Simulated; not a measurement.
## LaAl4: spectral function in the small cell's zone

Wanted: the spectral function A(k,E) of LaAl4 along the parent's path. Spin–orbit coupling is left out of the bands unless a step names it.

Method: DFT, LDA+U, plane-wave PAW, default files, scalar-relativistic, in the first sound run; inputs show where later runs differ.

## (1) Set-up

It takes space group Imm2 (No. 44, orthorhombic). The conventional cell has a = 4.375 Å, b = 13.117 Å, c = 11.138 Å, α = 90.00°, β = 90.00°, γ = 90.00°. La has 16 Al at 3.34 to 3.60 Å nearest. La has 16 Al at 3.33 to 3.67 Å nearest. Nearest to Al lie 8 Al at 2.64 to 3.16 Å and 4 La at 3.49 to 3.54 Å. Nearest to Al lie 5 Al at 2.57 to 2.66 Å and 4 La at 3.33 to 3.36 Å. Al has 5 Al at 2.57 to 2.66 Å and 4 La at 3.34 to 3.36 Å nearest. Al has 8 Al at 2.65 to 3.09 Å and 4 La at 3.53 to 3.60 Å nearest. Farther neighbours are not listed.

As a file:

```cif
data_structure
_symmetry_space_group_name_H-M 'Imm2'
_symmetry_Int_Tables_number 44
_cell_length_a 4.3752
_cell_length_b 13.1174
_cell_length_c 11.1379
_cell_angle_alpha 90.000
_cell_angle_beta 90.000
_cell_angle_gamma 90.000
_cell_volume 639.22
loop_
_atom_site_label
_atom_site_type_symbol
_atom_site_symmetry_multiplicity
_atom_site_Wyckoff_symbol
_atom_site_fract_x
_atom_site_fract_y
_atom_site_fract_z
_atom_site_occupancy
La1 La 4 d 0.00000 0.33259 0.00361 1
La2 La 2 a 0.50000 0.50000 0.49037 1
Al1 Al 4 d 0.50000 0.32658 0.24736 1
Al2 Al 4 d 0.50000 0.16130 0.11101 1
Al3 Al 4 d 0.50000 0.17066 0.88049 1
Al4 Al 4 d 0.50000 0.33928 0.74732 1
Al5 Al 2 b 0.00000 0.50000 0.75449 1
Al6 Al 2 b 0.00000 0.50000 0.25184 1
Al7 Al 2 a 0.50000 0.50000 0.12131 1
Al8 Al 2 a 0.50000 0.50000 0.89141 1
```

## (2) Effective bands

The supercell folds the bands of 3 small cells together. Projecting each state on the small cell's wave vectors undoes that and gives the initial-state part of what angle-resolved photoemission maps, without matrix elements.

input.yaml

```yaml
crystal:
  lattice:
    - [-2.187609, 6.558703, 5.568945]
    - [2.187609, -6.558703, 5.568945]
    - [2.187609, 6.558703, -5.568945]
  atoms:
    - { symbol: La, position: [0.336198, 0.003613, 0.332585] }
    - { symbol: La, position: [0.671028, 0.003613, 0.667415] }
    - { symbol: La, position: [0.990374, 0.990374, 0.0] }
    - { symbol: Al, position: [0.573941, 0.7473575, 0.8265835] }
    - { symbol: Al, position: [0.920774, 0.7473575, 0.1734165] }
    - { symbol: Al, position: [0.272309, 0.611011, 0.661298] }
    - { symbol: Al, position: [0.949713, 0.611011, 0.338702] }
    - { symbol: Al, position: [0.051147, 0.380486, 0.670661] }
    - { symbol: Al, position: [0.709825, 0.380486, 0.329339] }
    - { symbol: Al, position: [0.086598, 0.247322, 0.839276] }
    - { symbol: Al, position: [0.408046, 0.247322, 0.160724] }
    - { symbol: Al, position: [0.25449, 0.75449, 0.5] }
    - { symbol: Al, position: [0.751835, 0.251835, 0.5] }
    - { symbol: Al, position: [0.621308, 0.621308, 0.0] }
    - { symbol: Al, position: [0.391414, 0.391414, 0.0] }
kpoints:
  mp_grid: { grid: [8, 8, 8] }
  band_path:
    path:
      - [[0.0, 0.0, 0.0], [0.5, -0.5, 0.5], [0.277813, -0.277813, 0.722187]]
      - [[-0.277813, 0.277813, 0.277813], [0.0, 0.0, 0.0], [0.430239, 0.430239, -0.430239]]
      - [[0.569761, -0.430239, 0.430239], [0.5, -0.5, 0.5]]
      - [[0.0, 0.0, 0.0], [0.0, 0.5, 0.0], [0.25, 0.25, 0.25], [0.5, 0.0, 0.0], [0.0, 0.0, 0.0]]
    npoints: 5
scf:
  occupations: { method: fermi_dirac, width: 0.05 }
  n_extra_bands: 17
hamiltonian:
  xc: lda
  pseudopotentials: { kind: paw }
  hubbard: [{ species: La, l: f, u_eff: 6 }]
output:
  forces: true
  stress: true
  dos:
    projected: true
    de: 0.05
    e_range: [-30, 12]
    nscf_kmesh: { grid: [12, 12, 12] }
  fatbands: true
  eigenstates:
    kpoints:
      - [0.0, 0.0, 0.0]
      - [0.03569186, -0.03569186, 0.07141736]
      - [0.07138371, -0.07138371, 0.14283471]
      - [0.10707557, -0.10707557, 0.21425207]
      - [0.14276743, -0.14276743, 0.28566943]
      - [0.17845929, -0.17845929, 0.35708679]
      # [... 46 more points ...]
      - [0.31492612, -0.31492613, -0.31492612]
      - [0.288487, -0.288487, -0.288487]
    e_range: [-9.0, 4.0]
    unfold: { supercell_matrix: [[2, 0, 1], [-1, 1, -1], [1, 0, 2]] }
```

The run is started by

```console
$ dft run input.yaml --threads 4 --pin off --max-ram 10240MiB --backend cpu --events-out ev --progress --plain --runs-dir out
```

Numbers of over 12 decimals in the logs are rounded to 6 here.

The log of the run:

```text
basis.fft_grid_basis auto: the FFT boxes are laid along the combinations [[1, 0, 0], [0, 1, 1], [0, 0, 1]] of the cell's own vectors, 8.878, 4.375 and 8.878 Å long. The dense box has 60×30×60 points. Along the cell's own vectors, as sized, it would have 60×60×60, 2.00 times as many. Of the 4 symmetry operations that the crystal satisfies within crystal.symmetry.tolerance (time reversal apart; of a slab, those that ke [...]
La: projections on atomic orbitals take those of the free atom [Kr 4d10] 4f0 5s2 5p6 5d1 6s2, of charge +0.00 (hamiltonian.pseudopotentials.projection_atoms); the dataset's partial waves leave at most 1.9e-5 of an orbital's norm unspanned inside its sphere
Al: projections on atomic orbitals take those of the free atom [Ne] 3s2 3p1, of charge +0.00 (hamiltonian.pseudopotentials.projection_atoms); the dataset's partial waves leave at most 3.3e-8 of an orbital's norm unspanned inside its sphere
scf.n_extra_bands = 17 over 35 filled bands (N_el = 69.0): the run solves 52 bands
Engine: dft, x86_64-unknown-linux-gnu
Pseudopotentials: kind: paw
Pseudopotential: La, paw, valence charge 11, recommended cutoff 420 eV (normal), La.paw
Pseudopotential: Al, paw, valence charge 3, recommended cutoff 420 eV (normal), Al.paw
Functional definition: SPW92
  exchange = slater_x
  correlation = pw_c
Crystal: 15 atoms, lattice volume = 319.610 Å³
Basis set: ecut = 420 eV, 6221 PW (Γ), FFT grids on a1, a2+a3, a3
Bands: 52, of which v1, the nominal top of the filled ones, is band 35 counted from 1 (34 counted from 0)
Symmetry: 4 space group operations
Space group: Imm2 (ITA 44), of the structure as read, at distance tolerance 6.8e-5 Å
k-points: 95 of 512 (time reversal used)
Non-local potential: La, projectors of the file, l = 0: 3, l = 1: 2, l = 2: 2, l = 3: 3
Non-local potential: Al, projectors of the file, l = 0: 2, l = 1: 2, l = 2: 1
PAW form: soft (Blöchl's): semilocal exchange-correlation on the pseudo side does not see the compensation charge
PAW frozen core: La, regenerated for the run's functional, and the local potential with it (the file was generated under x = pbe(κ = 0.804, μ = 0.219515), c = pbe(β = 0.066725))
PAW frozen core: Al, regenerated for the run's functional, and the local potential with it (the file was generated under x = pbe(κ = 0.804, μ = 0.219515), c = pbe(β = 0.066725))
PAW one-centre angular grid: La, 590 points (default); XC on 64 Gauss nodes
PAW one-centre angular grid: Al, 110 points (default); XC on 64 Gauss nodes
Initial density: superposition of atomic densities (chi_scale 0.1, normalization cell, long waves of neutral atoms under a Hubbard term (reshape's long-wave potential 0.01 eV rms, cloud 3.28 Å wide))
Initial wavefunctions: pseudopotential atomic-orbital guess
Functional: x = slater, c = lda
SCF iter   1: F=—  HF=-24387.887557 eV  |F-HF|=—  |Δ(HF+E_count)|=         —  Δρ=2.18e-2  dr2=2.35e0  ethr=3.10e-3  ⟨swp⟩=7.9  Hψ=26714  notcnv=0  defer=60
preconditioner: auto → Kerker (q_TF=auto, 2.113 Å⁻¹)  [metal: Δε(μ)=0.005 eV  Ē_g=5.670 eV  σ=0.050 eV  W_gap=0.02  n_scr=50 (ndim 8)  ℏωp=13.9 eV  f_vac=0.000  D(μ)=7.28/eV (n_scr^D=46)]
SCF iter   2: F=—  HF=-24387.254737 eV  |F-HF|=—  |Δ(HF+E_count)|=   6.33e-1  Δρ=1.35e-2  dr2=8.55e-1  ethr=3.10e-3  ⟨swp⟩=2.9  Hψ=7000  notcnv=0  defer=440
SCF iter   3: F=—  HF=-24386.915153 eV  |F-HF|=—  |Δ(HF+E_count)|=   3.40e-1  Δρ=1.72e-3  dr2=9.24e-3  ethr=1.24e-3  ⟨swp⟩=3.6  Hψ=8887  notcnv=0  defer=457
SCF iter   4: F=—  HF=-24386.910930 eV  |F-HF|=—  |Δ(HF+E_count)|=   4.22e-3  Δρ=2.10e-4  dr2=2.36e-4  ethr=1.34e-5  ⟨swp⟩=2.8  Hψ=8417  notcnv=0  defer=457
SCF iter   5: F=—  HF=-24386.910879 eV  |F-HF|=—  |Δ(HF+E_count)|=   5.03e-5  Δρ=5.16e-5  dr2=1.26e-5  ethr=3.43e-7  ⟨swp⟩=2.6  Hψ=7413  notcnv=0  defer=457
SCF iter   6: F=—  HF=-24386.910828 eV  |F-HF|=—  |Δ(HF+E_count)|=   5.14e-5  Δρ=1.26e-5  dr2=1.13e-6  ethr=1.82e-8  ⟨swp⟩=2.4  Hψ=7272  notcnv=0  defer=457
SCF iter   7: F=-24386.910828 eV  HF=-24386.910828 eV  |F-HF|=2.14e-8  |Δ(HF+E_count)|=   1.91e-7  Δρ=3.17e-6  dr2=5.53e-8  ethr=1.45e-10  ⟨swp⟩=18.1  Hψ=31649  notcnv=0
SCF 1 converged in 7 iterations: F = -24386.910828 eV  dr2 = 5.53e-8
  greatest PAW one-centre occupation: 0.973 electrons in one spin orbital (limit 2), on the La atom at site 2 (counted from 0), in its partial waves of l = 0
NSCF: frozen V_eff on 49 k-points
NSCF: frozen V_eff on 280 k-points
[...]
SCF converged after 7 iterations
Free energy (F): -24386.910828 eV
Harris-Foulkes:  -24386.910828 eV  (|F-HF|=2.14e-8)
Internal energy: -24386.851288 eV  (E = F + TS)
E sigma→0 (E₀):  -24386.881058 eV
Entropy (-TS):   -0.059540 eV (-3.969 meV/atom)
Fermi energy:    8.543736 eV
--- Per-component energies (eV) ---
  E_band       = -86.859547
  E_kinetic    = 845.687478
  E_local      = -1199.266542  (includes V_loc(G=0)·N_el)
  E_nonlocal   = 423.897484
  E_hartree    = 438.825675
  E_xc         = -884.800268
  E_vxc        = -790.563012  (∫ρ·V_xc dr)
  E_hubbard    = 0.532525  (on-site DFT+U / exact-exchange correction)
  E_vhub       = 0.529967  (the Hubbard potential's part of the band-sum identity)
  E_paw        = -21047.347139  (= ΣΔE_a)
  E_vpaw       = -244.795802  (= ΣTr[D̂ρ^β])
  E_aug_tail   = -0.000048  (compensation charges beyond the density's cutoff)
  E_ewald      = -2966.017200
  E_core_change = 1.636747  (= ΣΔE_core)
  E_smearing   = -0.059540  (= −TS)
  E_closure    = -0.000000  (closes the sum)
  Σ components = -24386.910828   (vs F -24386.910828, Δ=0.00e0)
--- Forces (eV/Å), atoms counted from 1 ---
  atom   1  La     0.00000000     0.01623727    -0.07962671
  atom   2  La     0.00000000    -0.01623727    -0.07962671
  atom   3  La     0.00000000     0.00000000     0.15531069
  atom   4  Al     0.00000000     0.06798517    -0.00513826
  atom   5  Al     0.00000000    -0.06798517    -0.00513826
  atom   6  Al     0.00000000     0.07210925    -0.04379906
  atom   7  Al     0.00000000    -0.07210925    -0.04379906
  atom   8  Al     0.00000000    -0.04524242     0.09201441
  atom   9  Al     0.00000000     0.04524242     0.09201441
  atom  10  Al     0.00000000    -0.05017897     0.03144479
  atom  11  Al     0.00000000     0.05017897     0.03144479
  atom  12  Al     0.00000000     0.00000000    -0.04863871
  atom  13  Al     0.00000000     0.00000000     0.00878549
  atom  14  Al     0.00000000     0.00000000    -0.09298884
  atom  15  Al     0.00000000     0.00000000    -0.01216146
  max |Σ_I F_I| component: 9.75e-5 eV/Å
--- Stress (GPa, compression-positive) ---
       -3.294384       0.000000       0.000000
        0.000000      -3.159316       0.000000
        0.000000       0.000000      -2.119383
  P = ⅓ Tr σ = -2.8577 GPa (-28.577 kbar)
--- Band table (eV; the first three rows and the last of 95) ---
  k-point 0: bands = [... 31 lower, 7.7735, 7.7874, 8.8947, 8.9717, 9.0204, 9.0289, 9.0859, 9.1168, ... 13 higher]
  k-point 1: bands = [... 31 lower, 7.9652, 8.1290, 8.1747, 8.2186, 8.5102, 8.7381, 9.0059, 9.0687, ... 13 higher]
  k-point 2: bands = [... 31 lower, 7.1175, 7.3864, 8.3705, 8.6633, 8.7551, 8.8497, 8.9907, 9.1839, ... 13 higher]
  k-point 94: bands = [... 31 lower, 7.3295, 8.0216, 8.4282, 8.4372, 8.6726, 8.6798, 9.5623, 9.5696, ... 13 higher]
Occupation matrices written to <dir>
```

The job ended after 2.5 min (4 threads of AMD EPYC 9R14 (Zen 4), shared host; peak memory 6 GiB).

Numbers from this step:

| Item | Value |
| --- | --- |
| free energy | -24386.9108 eV |
| energy at zero smearing | -24386.8811 eV |
| smearing term TS | 0.05954 eV |
| Fermi energy | 8.544 eV |
| symmetry operations | 4 |
| pressure | -2.858 GPa |
| zero of energy | Fermi level |
| share of occupied states in no projected shell | 0.0056 of the occupied states in the window |
| DOS at the Fermi level | 7.951 states/eV/cell |

A(k,E), total over k along the path and E. Zero: Fermi level.

Ten even steps from '0' (0.0 eV⁻¹) to '9' (5.3 eV⁻¹), each cell a mean:
```
013342333201222001430001313332
212652013453342003202233584320
003513343113433133100000236642
353110441000013553233310201699
511022101000001310035677544333
020000000212220112230024234004
030000000110013553430020222321
412000000000003321003300133530
223521110000134344222310213245
112454334553241002421259763223
420013321114510000014432220001
020000122321000002220010001000
002000000000223320000010001000
113420000001013332232200000100
443333100001220000013200000010
000135666653100000120100000022
000000233330000001100010000000
000000000012000001000002000010
000000122223520020000000212212
000001100000145500000000010001
000011000000000020000000000012
000120000000000002000000012210
```
Columns: k along the path (Å⁻¹) from 0 to 3.96; rows upwards: E (eV) from -8.69 to 2.57.

The electronic bands at the labelled points (eV, zero at the Fermi level; # counts the bands kept):

```csv
point,#20,#21,#22,#23,#24,#25,#26,#27
Γ,-0.76,-0.75,0.36,0.44,0.49,0.49,0.55,0.58
0.40 of the way,-0.63,-0.61,-0.18,0.00,0.31,0.37,0.40,0.75
X,-1.21,-0.51,-0.11,-0.10,0.14,0.15,1.03,1.03
0.60 of the way,-1.30,-0.93,0.32,0.34,0.60,0.60,0.85,1.12
F0,-1.87,-0.44,-0.14,0.37,0.57,0.64,0.92,0.94
jump to Σ0,-1.87,-0.44,-0.14,0.37,0.57,0.64,0.92,0.94
0.60 of the way,-1.71,-0.69,-0.23,0.01,0.02,0.28,0.28,0.50
Γ,-0.76,-0.75,0.36,0.44,0.49,0.49,0.55,0.58
0.60 of the way,-0.65,-0.62,-0.62,-0.18,-0.04,0.32,0.33,0.67
Λ0,-1.20,-0.54,-0.18,-0.17,0.16,0.17,1.01,1.02
jump to G0,-1.20,-0.54,-0.18,-0.17,0.16,0.17,1.01,1.02
0.40 of the way,-1.24,-0.53,-0.13,-0.12,0.15,0.15,1.02,1.03
X,-1.21,-0.51,-0.11,-0.10,0.14,0.15,1.03,1.03
jump to Γ,-0.76,-0.75,0.36,0.44,0.49,0.49,0.55,0.58
0.60 of the way,-1.99,-0.88,-0.43,-0.19,-0.17,0.87,1.08,1.08
R,-1.06,-0.81,-0.51,-0.06,-0.03,0.28,0.88,0.92
0.40 of the way,-1.27,-1.02,-0.65,-0.27,-0.12,0.48,1.10,1.28
W,-1.59,-1.58,-0.52,-0.49,-0.47,1.05,1.07,1.64
0.40 of the way,-1.36,-1.32,-0.07,0.22,0.25,0.85,0.88,1.25
S,-0.79,-0.76,-0.54,-0.17,-0.07,0.28,0.63,0.73
0.40 of the way,-0.69,-0.54,-0.34,-0.04,0.09,0.36,0.38,0.55
Γ,-0.76,-0.75,0.36,0.44,0.49,0.49,0.55,0.58
```

Of the projections kept (La s, La d, La f, Al s, Al p, not projected), the largest for each band there; the rest of the weight can lie on other orbitals:

```csv
point,#20,#21,#22,#23,#24,#25,#26,#27
Γ,Al p 0.43,Al p 0.44,Al p 0.80,Al p 0.91,Al p 0.74,Al p 0.86,Al s 0.39,Al s 0.47
X,Al p 0.53,Al p 0.54,Al p 0.50,Al p 0.50,La d 0.58,La d 0.58,Al p 0.39,Al p 0.39
F0,Al p 0.70,Al p 0.77,Al p 0.41,Al p 0.49,Al p 0.35,Al p 0.38,Al s 0.44,Al s 0.42
Σ0,Al p 0.70,Al p 0.77,Al p 0.41,Al p 0.49,Al p 0.35,Al p 0.38,Al s 0.44,Al s 0.42
Γ,Al p 0.43,Al p 0.44,Al p 0.80,Al p 0.91,Al p 0.74,Al p 0.86,Al s 0.39,Al s 0.47
Λ0,Al p 0.60,Al p 0.44,Al p 0.49,Al p 0.48,La d 0.54,La d 0.55,Al p 0.40,Al p 0.40
```

Peaks of A(k,E) at the labelled points: for each region the eleven nearest the zero at most, each over 6 % of that point's highest, and the highest may be left out; weight and spread sum the levels within three half widths or 0.3 eV, so near peaks share levels. Peaks of the spectral function, the first 40 of 52 rows:

```csv
point,weight on,E (eV),A (1/eV),weight near the peak,rms spread of levels (eV)
Γ,total,-4.75,4.98,1.971,0.07
Γ,total,-4.63,4.955,1.971,0.07
Γ,total,-2.61,7.794,1.98,0.009
Γ,total,-1.47,7.199,1.993,0.029
Γ,total,0.43,6.506,2.916,0.131
Γ,total,0.69,4.285,2.327,0.128
Γ,total,1.73,4.026,1.007,0.032
X,total,-5.43,5.995,1.981,0.048
X,total,-3.53,3.995,0.987,0
X,total,-2.59,3.706,0.997,0.046
X,total,-2.09,3.891,1.009,0.034
X,total,0.63,3.428,1.009,0.093
X,total,0.87,1.613,2.039,0.243
X,total,1.17,3.853,1.046,0.067
X,total,1.57,3.689,0.865,0
X,total,1.89,0.796,0.098,0.006
X,total,2.35,3.956,0.991,0.036
P,total,-6.75,4.005,0.991,0
P,total,-5.63,9,2.973,0.059
P,total,-3.19,3.996,0.988,0
P,total,-2.31,7.743,1.993,0.022
P,total,-0.53,3.793,0.983,0.015
P,total,1.79,4.19,1.806,0.103
P,total,1.91,3.812,1.995,0.134
N,total,-4.01,4.274,1.985,0.139
N,total,-1.83,4.03,0.99,0
N,total,-1.07,4.413,1.944,0.127
N,total,-0.81,4.5,2.932,0.227
N,total,-0.51,4.353,0.988,0
N,total,0.29,4.002,0.955,0
N,total,0.89,7.188,1.96,0.025
N,total,2.47,0.78,0.12,0.006
M,total,-2.61,4.369,0.999,0.012
M,total,-2.25,7.892,1.978,0.011
M,total,-1.21,4.059,0.989,0.005
M,total,-0.51,4.1,0.976,0
M,total,0.15,7.892,1.995,0.028
M,total,1.45,4.099,2.951,0.129
M,total,1.71,8.38,3.94,0.174
M,total,1.93,5.009,3.103,0.109
```

The DOS has structure finer than the step of the table below, so its rows give means over 1 eV, whole bins alone (the curve runs from -18.5 to 2.38 eV). Peaks (eV: height): total -16.9: 89.5, -2.1: 12.4; Al 3p -16.9: 3.57, -2.5: 8.69, -2.1: 9.18, 1.0: 4.22; Al 3s -6.9: 2.18, -6.6: 2.63, -5.1: 2.21, 1.2: 2.13; La 5d -1.6: 2.66, 0.0: 2.93, 1.0: 3.91, 1.9: 4.14; La 6p* -6.6: 0.170, -2.1: 0.344, 1.9: 0.863.

* holds the states left over by the projection beside any projected weight of its own. The DOS by E, zero at the Fermi level; means over each step; 7 of 8 lines; values in states/eV/cell:

```csv
E (eV),total,Al 3p,Al 3s,La 5d,La 6p*,La 6s,La 4f
-18,0,0,0,0,0,0,0
-17,18.0,0.705,0.0932,0.0207,0,0.0168,5.2e-4
-16,0,0,0,0,0,0,0
-15,0,0,0,0,0,0,0
-14,0,0,0,0,0,0,0
-13,0,0,0,0,0,0,0
-12,0,0,0,0,0,0,0
-11,0,0,0,0,0,0,0
-10,0.0155,0.00120,0.00955,6.8e-5,5.4e-5,0.00462,0
-9,1.70,0.486,0.932,0.0263,0.0391,0.221,2.3e-4
-8,2.93,1.18,1.40,0.151,0.0870,0.114,0.00112
-7,4.19,1.73,1.85,0.395,0.109,0.107,0.00331
-6,2.92,1.32,1.16,0.328,0.0553,0.0535,0.00491
-5,4.81,2.43,1.67,0.451,0.0984,0.144,0.0160
-4,4.25,2.46,1.13,0.446,0.0792,0.115,0.0178
-3,6.50,4.54,0.783,0.835,0.129,0.195,0.0218
-2,9.99,6.98,0.410,2.27,0.217,0.0809,0.0394
-1,4.41,2.61,0.306,1.34,0.0836,0.0292,0.0456
0,6.91,2.77,1.19,2.42,0.288,0.130,0.119
1,10.1,3.63,1.82,3.53,0.592,0.289,0.276
```

Simulated valence spectra by photon energy, shown to 13 eV, since a deeper line would dwarf them at some energies; the 100 % can be that line's tail at the edge; this run's widths, added to any smearing of the DOS itself: Gaussian 0.15 eV, Lorentzian 0.05 eV plus 0.03 an eV of depth. Table of intensity by binding energy, zero at the Fermi level; values in % of the maximum within 13 eV:

```csv
binding energy (eV),21.2 eV,150 eV,600 eV,1486.7 eV,5950 eV
-1.0,0.777,0.869,1.07,1.20,1.85
-0.5,1.69,1.62,2.00,2.13,2.79
0.0,58.2,43.3,57.8,58.1,58.4
0.5,47.7,43.6,49.9,48.1,47.2
1.0,48.5,38.3,44.9,43.5,39.0
1.5,81.8,56.4,70.4,69.8,60.7
2.0,94.8,93.6,91.5,85.1,74.0
2.5,68.9,92.2,78.7,70.5,67.7
3.0,31.5,59.7,47.6,42.3,48.3
3.5,26.1,57.6,46.9,42.6,52.7
4.0,18.3,40.7,35.1,32.7,41.4
4.5,24.7,59.2,51.6,48.5,63.0
5.0,24.5,60.7,53.9,51.5,69.4
5.5,15.6,36.0,33.7,32.9,44.1
6.0,17.1,36.6,35.2,34.7,46.5
6.5,23.9,55.0,53.1,52.7,72.6
7.0,20.3,48.8,47.1,47.0,65.6
7.5,13.5,39.2,36.6,36.4,52.3
8.0,10.2,35.6,32.7,32.6,49.3
8.5,7.41,32.3,29.6,29.9,48.1
9.0,4.13,21.5,20.4,21.4,37.7
9.5,1.51,7.64,8.14,9.29,18.2
10.0,0.554,2.39,3.25,4.35,9.66
10.5,0.350,1.51,2.60,3.85,9.25
11.0,0.256,1.20,2.53,4.00,10.0
11.5,-,1.08,2.69,4.45,11.5
12.0,-,1.06,3.03,5.17,13.6
12.5,-,1.12,3.57,6.22,16.6
```

Maxima picked by a test of local sharpness, so broad peaks and shoulders can be missing; peaks within 0.45 eV of a curve's cut are left out. Valence peaks, by row:

```csv
photon energy (eV),binding energy (eV),height (% of the maximum within 13 eV),main shell,its share (%)
21.2,6.65,25.19,La 5d,72.53
21.2,4.4,25,La 5d,77.71
21.2,1.8,99.13,La 5d,96.4
21.2,0.8,45.56,La 5d,95.12
21.2,0.15,100,La 5d,94.33
150,16.95,174.2,La 5p,94.57
150,6.65,58.81,Al 3s,62.15
150,5.05,60.83,Al 3s,50.98
150,4.8,60.32,Al 3s,48.85
150,3.1,60.41,Al 3p,66.91
150,2.45,93.98,Al 3p,79.28
150,2.15,100,Al 3p,81.87
150,0.75,41.25,Al 3p,55.44
150,0.2,76.97,Al 3p,39.28
600,16.95,741.5,La 5p,99.31
600,6.65,56.85,Al 3s,65.27
600,5.05,54.19,Al 3s,58.11
600,3.1,48.13,La 5d,31.98
600,2.45,80.33,La 5d,47.66
600,2.05,91.85,La 5d,55.48
600,0.75,45.78,La 5d,54.06
600,0.2,100,La 5d,54.43
1487,16.95,1349,La 5p,99.73
1487,6.65,56.55,Al 3s,67.24
1487,5.05,51.8,Al 3s,62.3
1487,3.4,43.17,Al 3s,43.93
1487,3.15,42.9,La 5d,43.07
1487,2.45,71.89,La 5d,65.36
1487,1.9,85.86,La 5d,77.71
1487,0.75,43.61,La 5d,69.65
1487,0.15,100,La 5d,66.86
5950,16.95,3683,La 5p,99.88
5950,7.55,52.43,Al 3s,76.16
5950,6.65,78.32,Al 3s,73.97
5950,5.05,69.98,Al 3s,70.26
5950,3.45,52.9,Al 3s,55.86
5950,2.5,68.48,La 5d,56.01
5950,1.85,74.25,La 5d,75.36
5950,0.15,100,La 5d,55.5
```

[end of part 1 of 3]

[Logs are printed without paths, hosts, clocks, repeated set-up lines and the standing remarks that a program may print on its own settings, such as how far it seeks lower states.]

[Hosts, paths, dates, database ids (printed as entryN), source tags and the programs' standing remarks are cut or masked in the printed files.]

[Maps of the electrostatic potential energy from the program leave out the sawtooth potential of an applied field or a dipole correction, so their vacuum need not be flat; work functions include it.]
